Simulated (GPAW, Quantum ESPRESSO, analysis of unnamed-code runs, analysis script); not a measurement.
Records of electronic-structure calculations.

## Te_N in AlN (P6_3mc): levels and formation energies (Quantum ESPRESSO)

The cell holds 72 atoms: 36 Al, 35 N and 1 Te. Cell: a = 9.345 Å, b = 9.345 Å, c = 9.978 Å, α = 90.0°, β = 90.0°, γ = 120.0°. It derives from AlN (space group P6_3mc). Nearest the centre at fractional (0.556, 0.444, 0.440): Te35 at 0.12 Å, Al34 at 2.32 Å, Al58 at 2.33 Å, Al26 at 2.49 Å, Al33 at 2.57 Å, Al37 at 3.10 Å, N3 at 3.16 Å, N59 at 3.16 Å.

| Quantity | Value |
| --- | --- |
| method | Quantum ESPRESSO plane-wave DFT, PBEsol, GBRV 1.5 PBEsol potentials; relaxation of all atoms of a defect supercell (and 2 further levels or steps) |
| program | Quantum ESPRESSO 7.5 and analysis script |
| settings of one run | k points one point (1/4, 1/4, 1/4), cutoff 544.228 eV, 149 bands, valence Al: 3.0, Te: 6.0, N: 5.0 e, potential kinds Al: us, Te: us, N: us, pp set GBRV 1.5 PBEsol, ecut scale 0.9, cell from relaxed with Quantum ESPRESSO at this level in an earlier run |
| cost | 2 runs, 30 min in all on 8 MPI ranks of Arm Neoverse V1, shared host (the runs of this entry) |
| notes | The program’s warnings: negative rho and the system is metallic, specify occupations. Of the steps between neighbouring charges, (+1/0) (4.08 eV) lies outside the gap. Where such a step puts a carrier into a host band, it costs more at these k-points than at the band edge (no band-filling term is applied), and its value means little; where the carrier stays bound, the too small gap or a large relaxation puts the step outside. Limits: one k-point off the zone centre stands for the whole zone; PBEsol makes the gap too small and tends to spread out bound carriers; spin–orbit coupling, which can matter with heavy atoms, is left out. |
| gap of the host | 4.08 eV |
| formation energy at charge plus 1, Fermi level at the valence top, the exchanged atoms from their elements | 5.20 eV |

With Quantum ESPRESSO, Te_N has no stable level inside the gap between charges 0 and +1, with (+1/0) at 4.08 (just past the conduction bottom) eV from the valence top, in a gap of 4.08 eV (charges 0 to +1 were run). The largest correction, 0.371 eV at charge +1, is 0.261 eV from the point charge and 0.110 eV from the shift.

[Hosts, paths, dates, database ids (printed as entryN), source tags and the programs' standing remarks are cut or masked in the printed files.]
